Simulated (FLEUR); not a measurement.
# How the ratio c/a moves the moments of FeCo (Wairauite)

Wanted: the trend of the moments of FeCo (Wairauite) with the ratio c/a.

Program: FLEUR MaX-R8.1. Level of theory: PBE; all-electron FLAPW, Dirac cores, scalar-relativistic bands. Results are calculated unless marked as measured.

### Step 1. The structure

The structure is cubic, space group Pm-3m (No. 221). Conventional cell: a = 2.857 Å, b = 2.857 Å, c = 2.857 Å, α = 90.00°, β = 90.00°, γ = 90.00°. Fe has 8 Co at 2.47 Å nearest. Co has 8 Fe at 2.47 Å nearest. Farther neighbours are not listed.

Coordinates:

```xyz
2
Lattice="2.8570 0.0000 0.0000 0.0000 2.8570 0.0000 0.0000 0.0000 2.8570" Properties=species:S:1:pos:R:3 pbc="T T T"
Fe    1.4285    1.4285    1.4285
Co    0.0000    0.0000    0.0000
```

### Step 2. Factor 1, start ferro ++

The scan starts at the cell as given.

Lengths along (0, 0, 1) take the factor and those normal to it its inverse root, so the volume stays. Atoms keep their fractional places. Spheres, Kmax and the mesh are the same at all points, the spheres being those of the tightest cell. inpgen writes inp.xml from crystal.txt; cutoffs, mixing, functional, smearing and local orbitals are then set in the file. The k list default-1 (kpts.xml, not shown) is a Γ-centred 10×10×10 mesh; where the ranks do not divide the number of points, some are split in two of half the weight.

File inp.xml:

```
<?xml version="1.0" encoding="UTF-8" standalone="no"?>
<fleurInput fleurInputVersion="0.39">
   <comment>
      FeCo
   </comment>
   <calculationSetup>
      <cutoffs Kmax="3.6" Gmax="10.8" GmaxXC="10.8" numbands="0"/>
      <scfLoop itmax="110" minDistance="0.00002" maxIterBroyd="15" imix="Anderson" alpha="0.05" precondParam="0.0" spinf="2.0" sdNocoIR="T"/>
      <coreElectrons ctail="T" frcor="F" kcrel="0" coretail_lmax="0"/>
      <xcFunctional name="pbe" relativisticCorrections="F"/>
      <magnetism jspins="2"/>
      <soc l_soc="F" theta="0.0" phi="0.0" spav="F"/>
      <expertModes spex="0" secvar="F"/>
      <geometryOptimization l_f="F" forcealpha="1.0" forcemix="BFGS" epsdisp="0.00001" epsforce="0.00001"/>
      <ldaU l_linMix="F" mixParam="0.05" spinf="1.0"/>
   </calculationSetup>
   <cell>
      <bzIntegration valenceElectrons="33.0" mode="hist" fermiSmearingEnergy="0.00183747">
         <kPointListSelection listName="default-1"/>
         <xi:include xmlns:xi="http://www.w3.org/2001/XInclude" href="kpts.xml"> </xi:include>
      </bzIntegration>
      <xi:include xmlns:xi="http://www.w3.org/2001/XInclude" href="sym.xml"> </xi:include>
      <bulkLattice scale="1.0">
         <bravaisMatrix>
            <row-1>    5.3989475379821998     0.0000000000000000     0.0000000000000000</row-1>
            <row-2>    0.0000000000000000     5.3989475379821998     0.0000000000000000</row-2>
            <row-3>    0.0000000000000000     0.0000000000000000     5.3989475379821998</row-3>
         </bravaisMatrix>
      </bulkLattice>
   </cell>
   <atomSpecies>
      <species name="Iron (Fe) 2.801" element="Fe" atomicNumber="26">
         <mtSphere radius="2.28" gridPoints="753" logIncrement="0.016"/>
         <atomicCutoffs lmax="8" lnonsphr="6"/>
         <electronConfig flipSpins="F">
            <coreConfig>(1s1/2) (2s1/2) (2p1/2) (2p3/2)</coreConfig>
            <valenceConfig>(3s1/2) (3p1/2) (3p3/2) (4s1/2) (3d3/2) (3d5/2)</valenceConfig>
            <stateOccupation state="(3d3/2)" spinUp="1.4005" spinDown="0.9995"/>
            <stateOccupation state="(3d5/2)" spinUp="3.0" spinDown="0.6"/>
         </electronConfig>
         <energyParameters s="4" p="4" d="3" f="4"/>
         <lo type="SCLO" l="0" n="3" eDeriv="0"/>
         <lo type="SCLO" l="1" n="3" eDeriv="0"/>
      </species>
      <species name="Cobalt (Co2.000" element="Co" atomicNumber="27">
         <mtSphere radius="2.28" gridPoints="753" logIncrement="0.016"/>
         <atomicCutoffs lmax="8" lnonsphr="6"/>
         <electronConfig flipSpins="F">
            <coreConfig>(1s1/2) (2s1/2) (2p1/2) (2p3/2)</coreConfig>
            <valenceConfig>(3s1/2) (3p1/2) (3p3/2) (4s1/2) (3d3/2) (3d5/2)</valenceConfig>
            <stateOccupation state="(3d3/2)" spinUp="1.5" spinDown="1.3"/>
            <stateOccupation state="(3d5/2)" spinUp="3.0" spinDown="1.2"/>
         </electronConfig>
         <energyParameters s="4" p="4" d="3" f="4"/>
         <lo type="SCLO" l="0" n="3" eDeriv="0"/>
         <lo type="SCLO" l="1" n="3" eDeriv="0"/>
      </species>
   </atomSpecies>
   <atomGroups>
      <atomGroup species="Iron (Fe) 2.801">
         <relPos label="                   1">1.000/2.000 1.000/2.000 1.000/2.000</relPos>
         <force calculate="T" relaxXYZ="TTT"/>
      </atomGroup>
      <atomGroup species="Cobalt (Co2.000">
         <relPos label="                   2">.0000000000 .0000000000 .0000000000</relPos>
         <force calculate="T" relaxXYZ="TTT"/>
      </atomGroup>
   </atomGroups>
   <output dos="F" band="F" slice="F">
      <bandDOS minEnergy="-.5*Htr" maxEnergy="0.5*Htr" sigma="0.015" storeEVData="T"/>
      <plotting iplot="0" polar="F">
         <plot TwoD="T" vec1="  1.0  0.0  0.0" vec2="  0.0  1.0  0.0" vec3="  0.0  0.0  1.0" zero="  0.0  0.0  0.0" file="plot"/>
      </plotting>
      <moessbauerParams electricFieldGradient="F" isomerShift="F" coreHyperfine="F" valenceHyperfine="F"/>
   </output>
</fleurInput>
```

File crystal.txt:

```
FeCo
&input film=F cartesian=F /
2.85700000000  0.00000000000  0.00000000000
0.00000000000  2.85700000000  0.00000000000
0.00000000000  0.00000000000  2.85700000000
1.8897261246
1.0 1.0 1.0

2
26 0.50000000000  0.50000000000  0.50000000000 : 2.801
27 0.00000000000  0.00000000000  0.00000000000 : 2.000

&kpt div1=10 div2=10 div3=10 gamma=T /
```

Started as:

```console
$ OMP_NUM_THREADS=1 inpgen -f crystal.txt > inpgen.log  # inp.xml is then edited as shown
$ OMP_NUM_THREADS=1 mpirun -n 4 fleur_MPI > fleur.log
```

Output:

```text
Welcome to FLEUR        (www.flapw.de)
      MaX-Release 8.1          (www.max-centre.eu)

 ========== k-point set info ==========
 Selected k-point list: default-1
 k-point list type: mesh
 10 x 10 x 10
 Number of k points: 56

 ------------Calculation Setup---------------------------
 Number of MPI-tasks      :            4
 Number of PE/node        :            4
 Number of OMP-threads    :            1
 k-points in parallel     :            4
 pe's per k-point         :            1
 No of k-point loops      :           14
 Eigenvalue solver        :       lapack
 Number of basis functions:          148
 Approximate size of matrices (H+S) per k-point:         0.000 GB
 --------------------------------------------------------
 Iteration:     1   Distance:      15.99679615 me/bohr^3
 Iteration:     2   Distance:      11.89996469 me/bohr^3
 Iteration:     3   Distance:      11.16260520 me/bohr^3
 Iteration:     4   Distance:       8.18343117 me/bohr^3
 Iteration:     5   Distance:       6.17143110 me/bohr^3
 Iteration:     6   Distance:       1.97003562 me/bohr^3
 Iteration:     7   Distance:       1.44764129 me/bohr^3
 Iteration:     8   Distance:       1.28572694 me/bohr^3
 Iteration:     9   Distance:       0.51833012 me/bohr^3
 Iteration:    10   Distance:       0.35302896 me/bohr^3
 Iteration:    11   Distance:       0.23981675 me/bohr^3
 Iteration:    12   Distance:       0.18688971 me/bohr^3
 Iteration:    13   Distance:       0.11873445 me/bohr^3
 Iteration:    14   Distance:       0.06438246 me/bohr^3
 Iteration:    15   Distance:       0.04619642 me/bohr^3
 Iteration:    16   Distance:       0.02749722 me/bohr^3
 Iteration:    17   Distance:       0.02391559 me/bohr^3
 Iteration:    18   Distance:       0.01978758 me/bohr^3
 Iteration:    19   Distance:       0.00515505 me/bohr^3
 Iteration:    20   Distance:       0.00127403 me/bohr^3
 Iteration:    21   Distance:       0.00111901 me/bohr^3
 Iteration:    22   Distance:       0.00026524 me/bohr^3
 Iteration:    23   Distance:       0.00010651 me/bohr^3
 Iteration:    24   Distance:       0.00004505 me/bohr^3
 Iteration:    25   Distance:       0.00000452 me/bohr^3

 ********************************************************************
 Run finished successfully
 Stop message:
   all done
 ********************************************************************

--- out.xml (last complete iteration) ---
<iteration numberForCurrentRun="   25" overallNumber="   25">
         [... left out ...]
         <bandgap value="0.0007140434" units="eV"/>
         <sumValenceSingleParticleEnergies value="-28.2111006773" units="Htr"/>
         <FermiEnergy value="0.3552274856" units="Htr"/>
         <valenceDensity>
            <mtCharges spin="1">
               <mtCharge atomType="1" total="8.8180387" s="1.1927086" p="3.1710197" d="4.4374093" f="0.0127697"/>
               <mtCharge atomType="2" total="8.9020910" s="1.2059513" p="3.1811705" d="4.4972796" f="0.0132496"/>
            </mtCharges>
            <mtCharges spin="2">
               <mtCharge atomType="1" total="5.9635351" s="1.1851677" p="3.1986603" d="1.5644204" f="0.0124347"/>
               <mtCharge atomType="2" total="7.0810938" s="1.2123715" p="3.2210351" d="2.6361390" f="0.0093126"/>
            </mtCharges>
            <spinDependentCharge spin="1" total="18.7809465" interstitial="1.0608168" mtSpheres="17.7201297"/>
            <spinDependentCharge spin="2" total="14.2190535" interstitial="1.1744246" mtSpheres="13.0446289"/>
            <totalCharge value="33.0000000000"/>
         </valenceDensity>
         [... left out ...]
         <magneticMomentsInMTSpheres units="muBohr">
            <globalMagMoment atomType="1" vec="0.00000   0.00000   2.85450"/>
            <localMagMoment atomType="1" vec="0.00000   0.00000   2.85450"/>
            <globalMagMoment atomType="2" vec="0.00000   0.00000   1.82100"/>
            <localMagMoment atomType="2" vec="0.00000   0.00000   1.82100"/>
         </magneticMomentsInMTSpheres>
         [... left out ...]
         <totalEnergy value="    -2666.2833170663" units="Htr">
            <sumOfEigenvalues value="    -1538.4214995921">
               <coreElectrons value="-1510.2103989148"/>
               <valenceElectrons value="-28.2111006773"/>
            </sumOfEigenvalues>
            <densityCoulombPotentialIntegral value="-4092.6243274210"/>
            <densityEffectivePotentialIntegral value="-4242.7818625769"/>
            <chargeDenXCDenIntegral value="-115.6563701740"/>
            <FockExchangeEnergyValence value="0.0000000000"/>
            <FockExchangeEnergyCore value="0.0000000000"/>
         [... left out ...]
            <tkbTimesEntropy value="0.0004050980"/>
            <freeEnergy value="-2666.2837221643"/>
            <extrapolationTo0K value="-2666.2835196153"/>
         </totalEnergy>
         <densityConvergence units="me/bohr^3">
            <chargeDensity spin="1" distance="0.0000024926"/>
            <chargeDensity spin="2" distance="0.0000026949"/>
            <overallChargeDensity distance="0.0000045199"/>
            <spinDensity distance="0.0000025537"/>
         </densityConvergence>
      </iteration>
```

The job ended after 12 s (4 MPI ranks of Arm Neoverse V1, shared host; peak memory 0.19 GiB).

Numbers from this step:

- free energy: -72553.2762 eV
- program's band gap on this mesh (in a metal only a level spacing): 7.14e-4 eV
- magnetization: 4.562 μB
- final state: ferromagnetic
- largest moment: 2.854 μB

After 25 cycles the largest moment stands at 2.85 μB.

### Step 3. Factor 1, start antiferro q=(0,1/2,1/2) +-+-

The k list default-1 (kpts.xml, not shown) is a Γ-centred 10×5×10 mesh.

Changes to inp.xml since step 2:

```diff
@@ -17,3 +17,3 @@
    <cell>
-      <bzIntegration valenceElectrons="33.0" mode="hist" fermiSmearingEnergy="0.00183747">
+      <bzIntegration valenceElectrons="66.0" mode="hist" fermiSmearingEnergy="0.00183747">
          <kPointListSelection listName="default-1"/>
@@ -25,4 +25,4 @@
             <row-1>    5.3989475379821998     0.0000000000000000     0.0000000000000000</row-1>
-            <row-2>    0.0000000000000000     5.3989475379821998     0.0000000000000000</row-2>
-            <row-3>    0.0000000000000000     0.0000000000000000     5.3989475379821998</row-3>
+            <row-2>    0.0000000000000000    10.7978950759643997     0.0000000000000000</row-2>
+            <row-3>    0.0000000000000000     5.3989475379821998     5.3989475379821998</row-3>
          </bravaisMatrix>
@@ -39,2 +39,15 @@
             <stateOccupation state="(3d5/2)" spinUp="3.0" spinDown="0.6"/>
+         </electronConfig>
+         <energyParameters s="4" p="4" d="3" f="4"/>
+         <lo type="SCLO" l="0" n="3" eDeriv="0"/>
+         <lo type="SCLO" l="1" n="3" eDeriv="0"/>
+      </species>
+      <species name="Iron (Fe) -2.801" element="Fe" atomicNumber="26">
+         <mtSphere radius="2.28" gridPoints="753" logIncrement="0.016"/>
+         <atomicCutoffs lmax="8" lnonsphr="6"/>
+         <electronConfig flipSpins="F">
+            <coreConfig>(1s1/2) (2s1/2) (2p1/2) (2p3/2)</coreConfig>
+            <valenceConfig>(3s1/2) (3p1/2) (3p3/2) (4s1/2) (3d3/2) (3d5/2)</valenceConfig>
+            <stateOccupation state="(3d3/2)" spinUp="0.9995" spinDown="1.4005"/>
+            <stateOccupation state="(3d5/2)" spinUp="0.6" spinDown="3.0"/>
          </electronConfig>
@@ -57,2 +70,15 @@
       </species>
+      <species name="Cobalt (Co-2.000" element="Co" atomicNumber="27">
+         <mtSphere radius="2.28" gridPoints="753" logIncrement="0.016"/>
+         <atomicCutoffs lmax="8" lnonsphr="6"/>
+         <electronConfig flipSpins="F">
+            <coreConfig>(1s1/2) (2s1/2) (2p1/2) (2p3/2)</coreConfig>
+            <valenceConfig>(3s1/2) (3p1/2) (3p3/2) (4s1/2) (3d3/2) (3d5/2)</valenceConfig>
+            <stateOccupation state="(3d3/2)" spinUp="1.3" spinDown="1.5"/>
+            <stateOccupation state="(3d5/2)" spinUp="1.2" spinDown="3.0"/>
+         </electronConfig>
+         <energyParameters s="4" p="4" d="3" f="4"/>
+         <lo type="SCLO" l="0" n="3" eDeriv="0"/>
+         <lo type="SCLO" l="1" n="3" eDeriv="0"/>
+      </species>
    </atomSpecies>
@@ -60,3 +86,7 @@
       <atomGroup species="Iron (Fe) 2.801">
-         <relPos label="                   1">1.000/2.000 1.000/2.000 1.000/2.000</relPos>
+         <relPos label="                   1">1.000/2.000 .0000000000 1.000/2.000</relPos>
+         <force calculate="T" relaxXYZ="TTT"/>
+      </atomGroup>
+      <atomGroup species="Iron (Fe) -2.801">
+         <relPos label="                   2">1.000/2.000 1.000/2.000 1.000/2.000</relPos>
          <force calculate="T" relaxXYZ="TTT"/>
@@ -64,3 +94,7 @@
       <atomGroup species="Cobalt (Co2.000">
-         <relPos label="                   2">.0000000000 .0000000000 .0000000000</relPos>
+         <relPos label="                   3">.0000000000 .0000000000 .0000000000</relPos>
+         <force calculate="T" relaxXYZ="TTT"/>
+      </atomGroup>
+      <atomGroup species="Cobalt (Co-2.000">
+         <relPos label="                   4">.0000000000 1.000/2.000 .0000000000</relPos>
          <force calculate="T" relaxXYZ="TTT"/>
```

File crystal.txt:

```
FeCo
&input film=F cartesian=F /
2.85700000000  0.00000000000  0.00000000000
0.00000000000  5.71400000000  0.00000000000
0.00000000000  2.85700000000  2.85700000000
1.8897261246
1.0 1.0 1.0

4
26 0.50000000000  0.00000000000  0.50000000000 : 2.801
26 0.50000000000  0.50000000000  0.50000000000 : -2.801
27 0.00000000000  0.00000000000  0.00000000000 : 2.000
27 0.00000000000  0.50000000000  0.00000000000 : -2.000

&kpt div1=10 div2=5 div3=10 gamma=T /
```

Output:

```text
[banner, memory and clock lines left out]
Welcome to FLEUR        (www.flapw.de)
      MaX-Release 8.1          (www.max-centre.eu)

 ========== k-point set info ==========
 Selected k-point list: default-1
 k-point list type: mesh
 10 x 5 x 10
 Number of k points: 156

 [... set-up left out ...]
 Iteration:     1   Distance:      21.39141006 me/bohr^3
 Iteration:     2   Distance:      13.19743591 me/bohr^3
 Iteration:     3   Distance:      13.34381592 me/bohr^3
 Iteration:     4   Distance:      10.12337126 me/bohr^3
 Iteration:     5   Distance:      10.43393187 me/bohr^3
 Iteration:     6   Distance:       3.78294495 me/bohr^3
 Iteration:     7   Distance:       3.79288418 me/bohr^3
 Iteration:     8   Distance:       2.72140837 me/bohr^3
[... lines left out ...]
[... 22 iterations left out ...]
[... lines left out ...]
 Iteration:    37   Distance:       0.00035902 me/bohr^3
 Iteration:    38   Distance:       0.00022685 me/bohr^3
 Iteration:    39   Distance:       0.00022082 me/bohr^3
 Iteration:    40   Distance:       0.00010594 me/bohr^3
 Iteration:    41   Distance:       0.00003374 me/bohr^3
 Iteration:    42   Distance:       0.00001327 me/bohr^3

 ********************************************************************
 Run finished successfully
 Stop message:
   all done
 ********************************************************************

--- out.xml (last complete iteration) ---
<iteration numberForCurrentRun="   42" overallNumber="   42">
         [... left out ...]
         <bandgap value="0.0000001188" units="eV"/>
         <sumValenceSingleParticleEnergies value="-56.2893614174" units="Htr"/>
         <FermiEnergy value="0.3460134026" units="Htr"/>
         [... left out ...]
         <magneticMomentsInMTSpheres units="muBohr">
            <globalMagMoment atomType="1" vec="0.00000   0.00000   2.76064"/>
            <globalMagMoment atomType="2" vec="0.00000   0.00000  -2.76064"/>
            <globalMagMoment atomType="3" vec="0.00000   0.00000   0.76295"/>
            <globalMagMoment atomType="4" vec="0.00000   0.00000  -0.76295"/>
         </magneticMomentsInMTSpheres>
         [... left out ...]
         <totalEnergy value="    -5332.5229901822" units="Htr">
            <sumOfEigenvalues value="    -3076.7482686975">
               <coreElectrons value="-3020.4589072800"/>
               <valenceElectrons value="-56.2893614174"/>
            </sumOfEigenvalues>
         [... left out ...]
            <freeEnergy value="-5332.5246867210"/>
            <extrapolationTo0K value="-5332.5238384516"/>
         </totalEnergy>
         <densityConvergence units="me/bohr^3">
            <chargeDensity spin="1" distance="0.0000086975"/>
            <chargeDensity spin="2" distance="0.0000081733"/>
            <overallChargeDensity distance="0.0000104291"/>
            <spinDensity distance="0.0000132715"/>
         </densityConvergence>
      </iteration>
```

The job ended after 2.8 min (4 MPI ranks; peak memory 0.37 GiB).

Spin moment in the muffin-tin sphere by atom:

| atom | spin moment in the muffin-tin sphere (μB) |
| --- | --- |
| Fe1 | 2.76 |
| Fe2 | -2.76 |
| Co3 | 0.76 |
| Co4 | -0.76 |

Numbers from this step:

```
free energy                                                       : -145105.3889 eV
program's band gap on this mesh (in a metal only a level spacing) : 1.19e-7 eV
magnetization                                                     : 0 μB
final state                                                       : antiferromagnetic
```

After 42 cycles the largest moment stands at 2.76 μB.

[end of part 1 of 2]

[Logs and program files are shortened in this print: banners, set-up blocks, solver, clock and traceback lines can be left out without a mark of their own.]

[Logs are printed without paths, hosts, clocks, repeated set-up lines and the standing remarks that a program may print on its own settings, such as how far it seeks lower states.]

[Hosts, paths, dates, database ids (printed as entryN), source tags and the programs' standing remarks are cut or masked in the printed files.]

[Where a cell is said to come from a database of computed structures, the database is the Materials Project.]
